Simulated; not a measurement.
# Charge state 0 of Cu_i (6-fold void) in CuRhO2 (R-3m), part 2 of 3

How does the lattice of CuRhO2 (R-3m) respond to Cu_i (6-fold void) at charge 0, and which states lie at the filling edge? The model is a cell of 24 host atoms with 1 Cu put in.

Plane-wave PAW DFT, PBEsol; relaxation and single points of a defect supercell.

So far: The starting structure; Relaxation, PBEsol.

### 3. Single point

Level of this step: plane-wave PAW DFT, PBEsol; single point of a neutral defect supercell on the structure relaxed with PBEsol; PAW set soft_1.

The relaxed structure is kept and the sampling changed to a 2×2×2 shifted mesh. This run also reports how far each state near the gap is spread, and the spin density at the nuclei.

The sampling is now a 2×2×2 shifted mesh.

q0_M1.point/input.yaml reads:

```yaml
crystal:
  checkpoint: "../q0_M1.relax.run"
  host: checkpoint
basis:
  ecutwfc: 420
  xc_grid: 2
hamiltonian:
  xc: pbesol
  pseudopotentials: { kind: paw, paw: { folder: soft_1 }, xc_functional: pbe }
kpoints:
  mp_grid: { grid: [2, 2, 2], shift: [0.5, 0.5, 0.5] }
magnetization:
  spin_polarized: true
  initial_magnetization: 1
  spin_locking: { lock_magnetization: hard }
scf:
  occupations: { method: fermi_dirac, width: 0.01 }
  max_iter: 100
output:
  forces: true
  eigenvalues: true
  charged_corrections:
    epsilon: [12.56, 12.56, 11.17]
    static_epsilon: [14.32, 14.32, 11.77]
    defect_position: [0.860123, 0.573415, 0.839261]
  eigenstates: { localisation: true }
  populations: true
  efg: {}
checkpoint:
  read: "../q0_M1.relax.run"
  write: "../q0_M1.point.run"
  compress: false
  write_wavefunctions: false
  write_every: 100000
```

Started as:

```bash
> dft run input.yaml --threads 8 --pin off --max-ram 15073MiB --backend cpu --events-out ev --progress --plain --runs-dir out
```

Numbers of over 12 decimals in the logs are rounded to 6 here.

Log:

```text
[...]
crystal.checkpoint: the structure is that of <dir>, a `relax` run, at its step 15: its result, under pbesol at a charge of 0 e; 25 atoms read, 0 with a starting moment; crystal.structure_sha256 for this input is
Rh: output.efg is read without spin–orbit coupling, which moves field gradients at and beside such atoms by some per cent and up to a factor of two; PAW files take it under magnetization.noncollinear and magnetization.spin_orbit
[...]
Crystal: 25 atoms, lattice volume = 276.439 Å³
Basis set: ecut = 420 eV, 5395 PW (Γ), exchange–correlation on 90×128×80 points (8 copies of the dense FFT grid, shifted against one another)
Bands: 185, of which v1, the nominal top of the filled ones, is band 154 counted from 1 (153 counted from 0)
Symmetry: 1 space group operations
[...]
k-points: 4 of 8 (time reversal used)
[...]
Stability of the state it starts from, as read at its close in the collinear treatment: not read negative (Ritz values of 1 − χ₀K, real part plus size of imaginary part, from 1.1 to 1.2, by its mixing steps under no symmetry); [...]
Starting moments: Σ|m| = 1 μB on 25 of 25 sites; this step starts from the density that it was given
[...]
iter 1 solved again at ethr=2.12e-5 eV; its pass at ethr=3.10e-3 eV (dr2=6.52e-2 eV) is discarded
[...]
SCF iter  16: F=-90866.313946 eV  HF=-90866.313946 eV  |F-HF|=7.45e-9  |Δ(HF+E_count)|=   2.42e-9  Δρ=1.05e-6 (↑1.05e-6 ↓1.04e-6)  dr2=8.52e-9  dr2_m=4.13e-10  M=1.000 μB ∫|m|=1.010 μB  ethr=9.53e-12  ⟨swp⟩=3.0  Hψ=3027  notcnv=0
SCF 1 converged in 16 iterations: F = -90866.313946 eV  dr2 = 8.52e-9
[...]
SCF converged after 16 iterations
[...]
Magnetization: 1.0000 μB (154.0000 up, 153.0000 down)
Absolute magnetization: 1.0122 μB (∫|ρ↑−ρ↓|, with the PAW one-centre terms)
[...]
Per-site moments (μB) at R_I (Å): [(0.020597, 0.746301), (0.028471, 0.824564), (0.00444604, 0.746301), [... 22 left out ...]
Free energy (F): -90866.313946 eV
[...]
Internal energy: -90866.313912 eV  (E = F + TS)
E sigma→0 (E₀):  -90866.313929 eV
Entropy (-TS):   -0.000034 eV (-0.001 meV/atom)
Fermi energy:    14.233749 (↑ 14.279386, ↓ 13.903815) eV
[...]
--- Forces (eV/Å), atoms counted from 1 ---
  atom   1  Cu    -0.02059198     0.02680240    -0.00306330
  atom   2  Rh    -0.00109809     0.08933617     0.03446466
  [... 2 atoms left out ...]
  atom   5  Cu     0.04559192    -0.06599685     0.02721145
  atom   6  Rh    -0.03797866    -0.01364720    -0.05077079
  atom   7  O      0.01837383    -0.04487756    -0.01022677
  [... 1 atom left out ...]
  atom   9  Cu    -0.00070084     0.02382966     0.00717763
  [... 1 atom left out ...]
  atom  11  O      0.01704815    -0.00961413    -0.00187924
  [... 6 atoms left out ...]
  atom  18  Rh    -0.02890847     0.02701322     0.00877500
  [... 2 atoms left out ...]
  atom  21  Cu    -0.05642143     0.06175662     0.01546933
  atom  22  Rh    -0.00009492     0.05326397    -0.05857386
  atom  23  O      0.01398485    -0.01963104     0.11297087
  [... 1 atom left out ...]
  atom  25  Cu     0.00749754     0.00378909    -0.13732875
  max |Σ_I F_I| component: 1.42e-5 eV/Å
--- PAW observables at the nuclei: V_zz in 10²¹ V/m², potentials from the cell's mean, atoms counted from 1 ---
  [... 8 lines on atoms farther from the defect left out ...]
  atom   5  Cu V_zz =    +3.697075   η = 0.4663   by run symmetry: allowed
            electrostatic potential = -3759.731734 V   contact ρ = 150091.130658 e/Å³   contact ρ_s (e/Å³): all electrons +1.209096, valence +1.197858
  atom   6  Rh V_zz =    +3.162641   η = 0.9899   by run symmetry: allowed
[...]
atom   7  O  V_zz =    -3.185768   η = 0.8764   by run symmetry: allowed
[...]
atom   9  Cu V_zz =    -4.282907   η = 0.1406   by run symmetry: allowed
[...]
atom  11  O  V_zz =    +0.666636   η = 0.4880   by run symmetry: allowed
[...]
atom  18  Rh V_zz =    -2.053558   η = 0.7104   by run symmetry: allowed
[...]
atom  21  Cu V_zz =    -2.542935   η = 0.7053   by run symmetry: allowed
[...]
atom  22  Rh V_zz =    +1.974206   η = 0.5390   by run symmetry: allowed
[...]
atom  23  O  V_zz =    -1.959050   η = 0.1612   by run symmetry: allowed
[...]
atom  25  Cu V_zz =    +4.765336   η = 0.1410   by run symmetry: allowed
[...]
--- Band table (eV; the first three rows and the last of 8) ---
[...]
[... further k-points left out ...]
--- Löwdin populations: 25 sites ---
  site symbol       q [e]    m [muB]
     0     Cu     18.4247     0.0191
     1     Rh     16.0442     0.0335
  [... 2 atoms left out ...]
     4     Cu     18.4223     0.0343
     5     Rh     16.0285     0.0467
     6      O      6.7463     0.0439
  [... 1 atom left out ...]
     8     Cu     18.4222     0.0124
  [... 1 atom left out ...]
    10      O      6.6879     0.0051
  [... 6 atoms left out ...]
    17     Rh     16.1919     0.3852
  [... 2 atoms left out ...]
    20     Cu     18.4105     0.0449
    21     Rh     16.0361     0.0332
    22      O      6.7144     0.0197
  [... 1 atom left out ...]
    24     Cu     18.5320     0.0496
  spilling = 0.004116 (of n_electrons = 307.000000)
```

Run time: 6.5 s. Hardware: 8 threads of AMD EPYC 9B45 (Zen 5), shared host; peak memory 2.1 GiB.

Under PBEsol at a 2×2×2 shifted mesh the largest force component on this structure is 0.14 eV/Å, so it isn't at rest in these settings.

From eigenstates.tsv, first k-point; energies on the run's zero. The participation number counts the atoms that a state is spread over, of 25; bands count from 0.

| spin | band | energy (eV) | occupation | participation | largest share on | share |
| --- | --- | --- | --- | --- | --- | --- |
| down | 147 | 13.046 | 1.00 | 10.5 | Rh18 | 0.20 |
| down | 148 | 13.101 | 1.00 | 11.3 | Rh2 | 0.18 |
| down | 149 | 13.153 | 1.00 | 6.9 | Rh18 | 0.34 |
| down | 150 | 13.232 | 1.00 | 12.1 | Rh14 | 0.14 |
| down | 151 | 13.368 | 1.00 | 6.1 | Rh18 | 0.36 |
| down | 152 | 13.473 | 1.00 | 14.0 | Cu25 | 0.12 |
| down | 153 | 14.262 | 0.00 | 15.2 | Rh18 | 0.17 |
| down | 154 | 14.639 | 0.00 | 17.0 | Rh18 | 0.14 |
| down | 155 | 14.845 | 0.00 | 20.5 | Rh22 | 0.08 |
| down | 156 | 15.133 | 0.00 | 15.3 | Rh18 | 0.14 |
| down | 157 | 15.368 | 0.00 | 21.6 | Rh22 | 0.08 |
| up | 148 | 13.055 | 1.00 | 12.4 | Rh2 | 0.16 |
| up | 149 | 13.075 | 1.00 | 10.2 | Rh18 | 0.24 |
| up | 150 | 13.194 | 1.00 | 12.5 | Rh14 | 0.14 |
| up | 151 | 13.287 | 1.00 | 9.0 | Rh18 | 0.26 |
| up | 152 | 13.426 | 1.00 | 14.7 | Cu25 | 0.13 |
| up | 153 | 14.043 | 1.00 | 8.8 | Rh18 | 0.29 |
| up | 154 | 14.518 | 0.00 | 17.1 | Rh18 | 0.15 |
| up | 155 | 14.765 | 0.00 | 18.9 | Rh2 | 0.09 |
| up | 156 | 15.014 | 0.00 | 13.5 | Rh6 | 0.19 |
| up | 157 | 15.318 | 0.00 | 22.2 | Rh14 | 0.07 |
| up | 158 | 15.425 | 0.00 | 13.6 | Rh22 | 0.14 |

Under PBEsol at the first k-point of a 2×2×2 shifted mesh, the highest filled state is spin up, spread over 9 of 25 atoms, and the lowest empty one, 0.22 eV above it, is spin down, spread over 15 of 25 atoms.

Valence electrons by atom (Löwdin), nearest atoms first, with the excess over far atoms of the same element, which can also hold differences between inequivalent host sites (the log counts sites from 0):

| atom | distance from the centre (Å) | electrons | excess |
| --- | --- | --- | --- |
| Cu25 | 1.03 | 18.532 | 0.110 |
| Cu9 | 1.98 | 18.422 | 0.000 |
| O11 | 2.02 | 6.688 | 0.002 |
| O7 | 2.04 | 6.746 | 0.061 |
| O23 | 2.08 | 6.714 | 0.029 |
| Cu21 | 2.48 | 18.410 | -0.012 |
| Cu5 | 2.53 | 18.422 | 0.000 |
| Rh6 | 2.64 | 16.028 | -0.009 |

The largest moments in the atoms' spheres: Rh18 0.31, O8 0.05, Rh6 0.04, O7 0.03, Rh14 0.03, Rh22 0.03 μB.

Isotropic hyperfine couplings from the contact spin densities (Fermi contact term with core polarisation, no dipolar part), the largest:

| atom | isotope | distance from the centre (Å) | contact spin density (e/Å³) | A (MHz) |
| --- | --- | --- | --- | --- |
| Cu25 | 63Cu | 1.03 | 1.62 | 284.1 |
| Cu5 | 63Cu | 2.53 | 1.21 | 212.5 |
| Cu21 | 63Cu | 2.48 | 1.18 | 207.2 |
| O7 | 17O | 2.04 | 1.58 | -141.7 |
| O8 | 17O | 3.27 | 1.46 | -131.3 |
| O16 | 17O | 3.28 | 0.424 | -38.1 |
| O23 | 17O | 2.08 | 0.423 | -38.0 |
| O24 | 17O | 4.29 | 0.265 | -23.8 |
| O19 | 17O | 3.63 | 0.228 | -20.5 |
| O20 | 17O | 2.95 | 0.227 | -20.4 |

### 4. Single point on the relaxed structure

The energy is taken again at a 2×2×2 shifted mesh, on the same structure.

q0_M1.s0/input.yaml, as its differences from q0_M1.point/input.yaml of step 3:

```diff
@@ -25,8 +25,5 @@
     defect_position: [0.860123, 0.573415, 0.839261]
-  eigenstates: { localisation: true }
-  populations: true
-  efg: {}
+accuracy: low
 checkpoint:
-  read: "../q0_M1.relax.run"
-  write: "../q0_M1.point.run"
+  write: "../q0_M1.s0.run"
   compress: false
```

Log:

```text
[...]
Crystal: 25 atoms, lattice volume = 276.439 Å³
Basis set: ecut = 420 eV, 5395 PW (Γ), exchange–correlation on 90×128×80 points (8 copies of the dense FFT grid, shifted against one another)
Bands: 185, of which v1, the nominal top of the filled ones, is band 154 counted from 1 (153 counted from 0)
Symmetry: 1 space group operations
[...]
k-points: 4 of 8 (time reversal used)
[...]
Starting moments: Σ|m| = 1 μB on 1 of 25 sites
[...]
SCF iter   1: F=—  HF=-90885.820379 eV  |F-HF|=—  |Δ(HF+E_count)|=         —  Δρ=9.30e-2 (↑8.88e-2 ↓9.30e-2)  dr2=2.09e2  dr2_m=3.85e-1  M=1.000 μB ∫|m|=1.005 μB  β_m=0.30  ethr=3.10e-3  ⟨swp⟩=5.0  Hψ=4588  notcnv=0  defer=42
[...]
spin=Collinear: Kerker preconditioning applied to the charge; magnetization (m = ρ↑ − ρ↓) channel mixes plain (no charge-response kernel on spin).
[...]
--- Forces (eV/Å), atoms counted from 1 ---
  atom   1  Cu    -0.02061881     0.02677547    -0.00306974
  atom   2  Rh    -0.00110668     0.08931877     0.03447247
  [... 2 atoms left out ...]
  atom   5  Cu     0.04557796    -0.06604872     0.02719775
  atom   6  Rh    -0.03797898    -0.01364969    -0.05076799
  atom   7  O      0.01839097    -0.04483161    -0.01019706
  [... 1 atom left out ...]
  atom   9  Cu    -0.00067528     0.02382714     0.00719217
  [... 1 atom left out ...]
  atom  11  O      0.01703450    -0.00961963    -0.00187637
  [... 6 atoms left out ...]
  atom  18  Rh    -0.02891419     0.02702546     0.00878781
  [... 2 atoms left out ...]
  atom  21  Cu    -0.05640001     0.06181224     0.01547848
  atom  22  Rh    -0.00008048     0.05326197    -0.05857449
  atom  23  O      0.01395993    -0.01965665     0.11299591
  [... 1 atom left out ...]
  atom  25  Cu     0.00750103     0.00378748    -0.13735705
  max |Σ_I F_I| component: 3.33e-5 eV/Å
--- Band table (eV; the first three rows and the last of 8) ---
[...]
[... further k-points left out ...]
[key lines of the parts left out:]
SCF converged after 22 iterations
Magnetization: 1.0000 μB (154.0000 up, 153.0000 down)
Free energy (F): -90866.313946 eV
Fermi energy:    14.233747 (↑ 14.279385, ↓ 13.903811) eV
```

The job ended after 11 s (8 threads; peak memory 2.1 GiB; 53 s of CPU time).

Under PBEsol at a 2×2×2 shifted mesh the largest force component on this structure is 0.14 eV/Å, so it isn't at rest in these settings. Filled and empty levels lie 0.05 eV apart.

The largest moments in the atoms' spheres: Rh18 0.31, O8 0.05, Rh6 0.04, O7 0.03, Rh14 0.03, Rh22 0.03 μB.

### 5. Single point

The energy is taken again at a 2×2×2 shifted mesh, on the same structure.

q0_M1.s1/input.yaml, as its differences from q0_M1.s0/input.yaml of step 4:

```diff
@@ -5,3 +5,3 @@
   ecutwfc: 420
-  xc_grid: 2
+  xc_grid: 3
 hamiltonian:
@@ -25,5 +25,4 @@
     defect_position: [0.860123, 0.573415, 0.839261]
-accuracy: low
 checkpoint:
-  write: "../q0_M1.s0.run"
+  write: "../q0_M1.s1.run"
   compress: false
```

Log:

```text
[...]
Crystal: 25 atoms, lattice volume = 276.439 Å³
Basis set: ecut = 420 eV, 5395 PW (Γ), exchange–correlation on 135×192×120 points (27 copies of the dense FFT grid, shifted against one another)
Bands: 185, of which v1, the nominal top of the filled ones, is band 154 counted from 1 (153 counted from 0)
Symmetry: 1 space group operations
[...]
k-points: 4 of 8 (time reversal used)
[...]
Starting moments: Σ|m| = 1 μB on 1 of 25 sites
[...]
SCF iter   1: F=—  HF=-90885.820411 eV  |F-HF|=—  |Δ(HF+E_count)|=         —  Δρ=9.30e-2 (↑8.88e-2 ↓9.30e-2)  dr2=2.09e2  dr2_m=3.85e-1  M=1.000 μB ∫|m|=1.005 μB  β_m=0.30  ethr=3.10e-3  ⟨swp⟩=5.0  Hψ=4588  notcnv=0  defer=42
[...]
--- Forces (eV/Å), atoms counted from 1 ---
  atom   1  Cu    -0.02061874     0.02677552    -0.00306972
  atom   2  Rh    -0.00110659     0.08931944     0.03447309
  [... 2 atoms left out ...]
  atom   5  Cu     0.04557810    -0.06604816     0.02719811
  atom   6  Rh    -0.03797884    -0.01364979    -0.05076797
  atom   7  O      0.01839063    -0.04483116    -0.01020029
  [... 1 atom left out ...]
  atom   9  Cu    -0.00067534     0.02382716     0.00719217
  [... 1 atom left out ...]
  atom  11  O      0.01703454    -0.00961970    -0.00188024
  [... 6 atoms left out ...]
  atom  18  Rh    -0.02891249     0.02702810     0.00878830
  [... 2 atoms left out ...]
  atom  21  Cu    -0.05640021     0.06181173     0.01547808
  atom  22  Rh    -0.00008042     0.05326206    -0.05857450
  atom  23  O      0.01395860    -0.01965711     0.11299300
  [... 1 atom left out ...]
  atom  25  Cu     0.00750119     0.00378757    -0.13735652
  max |Σ_I F_I| component: 3.28e-5 eV/Å
--- Band table (eV; the first three rows and the last of 8) ---
[...]
[... further k-points left out ...]
[key lines of the parts left out:]
SCF converged after 22 iterations
Magnetization: 1.0000 μB (154.0000 up, 153.0000 down)
Free energy (F): -90866.313976 eV
Fermi energy:    14.233747 (↑ 14.279384, ↓ 13.903812) eV
```

Wall time 12 s (8 threads); peak memory 2.2 GiB.

Under PBEsol at a 2×2×2 shifted mesh the largest force component on this structure is 0.14 eV/Å, so it isn't at rest in these settings. Filled and empty levels lie 0.05 eV apart.

The largest moments in the atoms' spheres: Rh18 0.31, O8 0.05, Rh6 0.04, O7 0.03, Rh14 0.03, Rh22 0.03 μB.

(Continued in part 3 of 3.)

[Logs are printed without paths, hosts, clocks, repeated set-up lines and the standing remarks that a program may print on its own settings, such as how far it seeks lower states.]

[Hosts, paths, dates, database ids (printed as entryN), source tags and the programs' standing remarks are cut or masked in the printed files.]

[A defect's name tells the site on which it was built; relaxed atoms can leave that site.]

[For some hosts the program warned that the k-mesh of the response run may be too coarse for force constants and the static dielectric constant; such warnings are not shown here.]
